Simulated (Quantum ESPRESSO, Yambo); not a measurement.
# A GW chain in Yambo: BaO2 (Cmmm), part 2 of 3

How does a plane-wave GW calculation on BaO2 (Cmmm) run from the first input to the gap?

Quantum ESPRESSO 7.5 and Yambo 5.3.0; LDA and many-body steps on it, plane waves. Known limits of the many-body steps: not at the basis limit; no spin-orbit coupling; coarse k mesh.

So far. Step 2 (Ground state): The gap is indirect, with the least direct gap 0.15 eV higher. Step 3 (Bands along the symmetry lines): The gap is 2.208 eV, as in the run before at this level.

## Step 4: Empty states on the mesh, 4×4×4 mesh, 178 bands

Level of this step: DFT, LDA, plane waves, norm-conserving pseudopotentials (Quantum ESPRESSO).

The sums over transitions need many empty states on a uniform mesh; this step solves for them.

Contents of pw.in:

```
&control
  calculation = 'nscf'
  prefix = 'x'
  outdir = 'o'
  pseudo_dir = 'pseudo'
/
&system
  ibrav = 0
  nat = 3
  ntyp = 2
  ecutwfc = 72.0
  nbnd = 178
  force_symmorphic = .true.
/
&electrons
  conv_thr = 1e-9
  electron_maxstep = 80
  diago_full_acc = .true.
  diago_thr_init = 5e-6
/
ATOMIC_SPECIES
  Ba 137.33 Ba.upf
  O 15.999 O.upf
CELL_PARAMETERS angstrom
  1.9377000000 -3.9604690000 0.0000000000
  1.9377000000 3.9604690000 0.0000000000
  0.0000000000 0.0000000000 3.6637400000
ATOMIC_POSITIONS crystal
  Ba 0.0000000000 0.0000000000 0.0000000000
  O 0.4038530000 0.5961470000 0.5000000000
  O 0.5961470000 0.4038530000 0.5000000000
K_POINTS automatic
  4 4 4 0 0 0
```

Launch:

```sh
$ OMP_NUM_THREADS=1 mpirun -n 4 pw.x -nk 4 -in pw.in > pw.out
```

Output:

```text
[banner, memory and clock lines left out]
Program PWSCF v.7.5 starts

     Atomic positions and unit cell read from directory:
     o/x.save/

     Message from routine setup:
     using ibrav=0 with symmetry is DISCOURAGED, use correct ibrav instead

     G-vector sticks info

     bravais-lattice index     =            0
     lattice parameter (alat)  =       8.3320  a.u.
     unit-cell volume          =     379.4761 (a.u.)^3
     number of atoms/cell      =            3
     number of atomic types    =            2
     number of electrons       =        22.00
     number of Kohn-Sham states=          178
     kinetic-energy cutoff     =      72.0000  Ry
     charge density cutoff     =     288.0000  Ry
     Exchange-correlation= SLA  PW   NOGX NOGC
                           (   1   4   0   0   0   0   0)

     celldm(1)=   8.331956  celldm(2)=   0.000000  celldm(3)=   0.000000
     celldm(4)=   0.000000  celldm(5)=   0.000000  celldm(6)=   0.000000

     crystal axes: (cart. coord. in units of alat)
               a(1) = (   0.439479  -0.898253   0.000000 )
               a(2) = (   0.439479   0.898253   0.000000 )
               a(3) = (   0.000000   0.000000   0.830953 )

     reciprocal axes: (cart. coord. in units 2 pi/alat)
               b(1) = (  1.137710 -0.556636  0.000000 )
               b(2) = (  1.137710  0.556636 -0.000000 )
               b(3) = ( -0.000000  0.000000  1.203437 )
     Pseudo is Norm-conserving + core correction, Zval = 10.0
     Generated using ONCVPSP code by D. R. Hamann
     Using radial grid of 1912 points,  6 beta functions with:
     Pseudo is Norm-conserving + core correction, Zval =  6.0
     Generated using ONCVPSP code by D. R. Hamann
     Using radial grid of  926 points,  5 beta functions with:
     Ba               10.00   137.33000     Ba( 1.00)
     O                 6.00    15.99900     O ( 1.00)

      8 Sym. Ops., with inversion, found

   Cartesian axes

     site n.     atom                  positions (alat units)
         1        Ba     tau(   1) = (   0.0000000   0.0000000   0.0000000  )
         2        O      tau(   2) = (   0.4394793   0.1727286   0.4154766  )
         3        O      tau(   3) = (   0.4394793  -0.1727286   0.4154766  )

     number of k points=    21
                       cart. coord. in units 2pi/alat
        k(    1) = (   0.0000000   0.0000000   0.0000000), wk =   0.0312500
        k(    2) = (   0.0000000   0.0000000   0.3008593), wk =   0.0625000
        k(    3) = (   0.0000000   0.0000000  -0.6017186), wk =   0.0312500
[...]
[... 9 further rows ...]
        k(   20) = (  -1.1377099   0.0000000   0.3008593), wk =   0.0625000
        k(   21) = (  -1.1377099   0.0000000  -0.6017186), wk =   0.0312500

     Dense  grid:    31347 G-vectors     FFT dimensions: (  45,  45,  40)

     The potential is recalculated from file :
     o/x.save/charge-density

     Starting wfcs are   13 randomized atomic wfcs +  165 random wfcs

     Band Structure Calculation

     End of band structure calculation

          k = 0.0000 0.0000 0.0000 (  3915 PWs)   bands (ev):

   -19.5603 -12.9852  -7.0478  -4.3729  -4.1962  -4.1523   1.2591   3.7650
     3.9794   6.0296   6.8104   9.1631  10.4505  11.4836  12.4133  13.8745
    14.7309  15.3161  17.7398  19.4921  19.6912  23.2945  23.6421  25.0491
[...]
[... 11 further rows ...]
[...]
117.9229 118.1645

          k = 0.0000 0.0000 0.3009 (  3907 PWs)   bands (ev):

[...]
[... 11 further rows ...]
[...]
117.8839 118.6596

          k = 0.0000 0.0000-0.6017 (  3898 PWs)   bands (ev):

[...]
62.9409  63.5129  64.3053  65.2360  65.2909  65.3800  66.2584  66.2675
     [... 11 further rows ...]
   111.7507 112.0810 114.1672 114.3990 117.3265 117.3958 117.5737 117.7709
   118.0122 118.0408

          k = 0.2844 0.1392 0.0000 (  3932 PWs)   bands (ev):

     [... further k-points ...]

     highest occupied, lowest unoccupied level (ev):     6.9555    9.1631

     XML data file, pseudopotentials, collected wavefunctions
```

It took 33 s on 4 MPI ranks of Arm Neoverse V2, shared host; peak memory 0.45 GiB.

This step gave:

```
gap                                                           : 2.208 eV
k of the valence top                                          : -0.5, -0.5, -0.5
k of the conduction bottom                                    : 0, 0, 0
least direct gap                                              : 2.353 eV
k points computed                                             : 21
lowest point of the top converged band, above the valence top : 109.2004 eV
```

On this mesh the gap is 2.208 eV.

## Step 5: Conversion and set-up

This step: Yambo 5.3.0; conversion and set-up on LDA, plane waves, norm-conserving pseudopotentials.

The states are converted to the many-body program's format and the q mesh is built.

Launch:

```sh
$ (cd o/x.save; p2y > p2y.log; mv SAVE ../..); yambo > setup.log
```

Output:

```text
 Yambo, version 5.3.0

 [02] CORE Variables Setup
 =========================

  [02.01] Unit cells
  ==================

  Cell kind             :  FC-ORTHOROMBIC (b<a)
  Atoms in the cell     :  Ba  O
  number of Ba atoms    :  1
  number of O  atoms    :  2

  List of atomic masses
  Mass of Ba    :  137.3300
  Mass of O     :  15.99900

  List of atomic coordinates    : [cc]
  Ba1       :  0.000000  0.000000  0.000000  order 1
  O1       :  3.661722  1.439167  3.461733  order 2
  O2       :  3.661722 -1.439167  3.461733  order 3

  Alat factors          :  7.484202  7.484202  6.923465 [a.u.]
  Direct lattice volume :  379.4761 [a.u.]
  Direct lattice vectors:  A[ 1 ]  A[ 2 ]  A[ 3 ]
   A[ 1 ]:  0.489260 -1.000000  0.000000  [iru]
   3.661722 -7.484202  0.000000  [cc]
   A[ 2 ]:  0.489260  1.000000  0.000000  [iru]
   3.661722  7.484202  0.000000  [cc]
   A[ 3 ]:  0.000000  0.000000  1.000000  [iru]
   0.000000  0.000000  6.923465  [cc]

  Recip. lattice volume :  0.653665 [a.u.]
  Recip. lattice vectors:  B[ 1 ]  B[ 2 ]  B[ 3 ]
   B[ 1 ]:  1.021951 -0.500000  0.000000  [iku]
   0.857955 -0.419763  0.000000  [cc]
   B[ 2 ]:  1.021951  0.500000  0.000000  [iku]
   0.857955  0.419763 -0.000000  [cc]
   B[ 3 ]:  0.000000  0.000000  1.000000  [iku]
  -0.000000  0.000000  0.907520  [cc]

  [02.02] Symmetries
  ==================

  Inversion symmetry    : yes
  Spatial inversion     : yes
  Inversion index       :   5
  K-space Time-reversal : no
  Magnetic symmetries   : no
  Group table correct   : yes
  Symmetries units      :  [cc]

   [S 1]:   1.0000     -0.30543E-16   0.0000      0.86307E-17   1.0000       0.0000       0.0000       0.0000       1.0000
   [S 2]:  -1.0000      0.30543E-16   0.0000     -0.86307E-17  -1.0000       0.0000       0.0000       0.0000       1.0000
   [S 3]:  -1.0000     -0.30543E-16   0.0000     -0.86307E-17   1.0000       0.0000       0.0000       0.0000      -1.0000
[...]
[S 7]:   1.0000      0.30543E-16   0.0000      0.86307E-17  -1.0000       0.0000       0.0000       0.0000       1.0000
   [S 8]:  -1.0000     -0.30543E-16   0.0000     -0.86307E-17   1.0000       0.0000       0.0000       0.0000       1.0000

  [02.03] Reciprocal space
  ========================

  nG shells         :   4149
  nG charge         :  31347
  nG WFs            :   5301
  nC WFs            :   3932
  G-vecs. in first 80 shells:  [ Number ]
    1   3   5   9  13  21  25  27  29
    37   39   43   47   51   55   63   71   75
    83   87   95   99  103  105  113  117  125
[...]
389   397   405   413   421   425   433   437
  ...
  Shell energy in first 80 shells:  [ mHa ]
[...]
6290.98      6300.49      6332.16      6587.95      6588.74      6652.89      6877.79      6941.15      7044.89
[...]
K [14]         [rlu]:  0.250000 -0.500000  0.250000
         WF components:   3926
  [... 6 further k-points ...]
  K [21]         [rlu]: -0.500000 -0.500000 -0.500000
         WF components:   3912

  [02.05] Energies & Occupations
  ==============================

  [X] === General ===
  [X] Electronic Temperature                        :  0.000000  0.000000 [eV K]
  [X] Bosonic    Temperature                        :  0.000000  0.000000 [eV K]
  [X] Finite Temperature mode                       : no
  [X] El. density                                   :  0.39123E+24 [cm-3]
  [X] Fermi Level                                   :  6.955501 [eV]

  [X] === Gaps and Widths ===
  [X] Conduction Band Min                           :  2.207563 [eV]
  [X] Valence Band Max                              :  0.000000 [eV]
  [X] Filled Bands                                  :  11
  [X] Empty Bands                                   :   12  178
  [X] Direct Gap                                    :  2.352642 [eV]
  [X] Direct Gap localized at k                     :  1
  [X] Indirect Gap                                  :  2.207563 [eV]
  [X] Indirect Gap between kpts                     :  21   1
  [X] Last valence band width                       :  1.303748 [eV]
  [X] 1st conduction band width                     :  1.787294 [eV]

  E @ K [ 1]:  [eV]
  -26.51579 -19.94067 -14.00326 -11.32845 -11.15168 -11.10781  -5.69637  -3.19047
[...]
occ @ K [ 1]
[...]
E @ K [ 2]:  [eV]
[...]
occ @ K [ 2]
[...]
E @ K [ 3]:  [eV]
[...]
occ @ K [ 3]
[...]
E @ K [ 8]:  [eV]
[...]
occ @ K [ 8]
[...]
E @ K [ 9]:  [eV]
[...]
occ @ K [ 9]
[...]
E @ K [10]:  [eV]
[...]
occ @ K [10]
[...]
E @ K [11]:  [eV]
[...]
occ @ K [11]
[...]
E @ K [12]:  [eV]
[...]
occ @ K [12]
[...]
E @ K [13]:  [eV]
[...]
occ @ K [13]
[...]
E @ K [14]:  [eV]
[...]
occ @ K [14]
[...]
[... 6 further k-points ...]
  E @ K [21]:  [eV]
[...]
occ @ K [21]
[...]
2.000000  2.000000  2.000000  0.000000  0.000000  0.000000  0.000000  0.000000
   0.000000  0.000000  0.000000  0.000000  0.000000  0.000000  0.000000  0.000000

 [03] Transferred momenta grid and indexing
 ==========================================

 IBZ Q-points                                      :  21
 BZ  Q-points                                      :   64

 K/Q-points units:
 rlu = crystal or reduced units; cc = cartesian coordinates; iku = interal k-units

 Q [ 1]         [rlu]:  0.000000  0.000000  0.000000
 Q [ 2]         [rlu]:  0.000000  0.000000  0.250000
 Q [ 3]         [rlu]:  0.000000  0.000000 -0.500000
[...]
Q [ 8]         [rlu]:  0.62783E-16 -0.50000      0.25000
 Q [ 9]         [rlu]:  0.62783E-16 -0.50000     -0.50000
 Q [10]         [rlu]:  0.250000  0.250000  0.000000
     [... 9 further rows ...]
 Q [20]         [rlu]:  0.500000 -0.500000  0.250000
 Q [21]         [rlu]:  0.500000 -0.500000  0.500000

  [03.01] X indexes
  =================

   [03.01.01] Sigma indexes
   ========================

 [06] Game Over & Game summary
```

(Continued in part 3 of 3.)

[Paths, hosts, dates, memory and timing lines, banners, echoed tables and standing remarks are left out of the program output.]

[Logs are printed without paths, hosts, clocks, repeated set-up lines and the standing remarks that a program may print on its own settings, such as how far it seeks lower states.]

[Runs of the session that timed out or met a known fault of the program may be left out.]

[Hosts, paths, dates, database ids (printed as entryN), source tags and the programs' standing remarks are cut or masked in the printed files.]
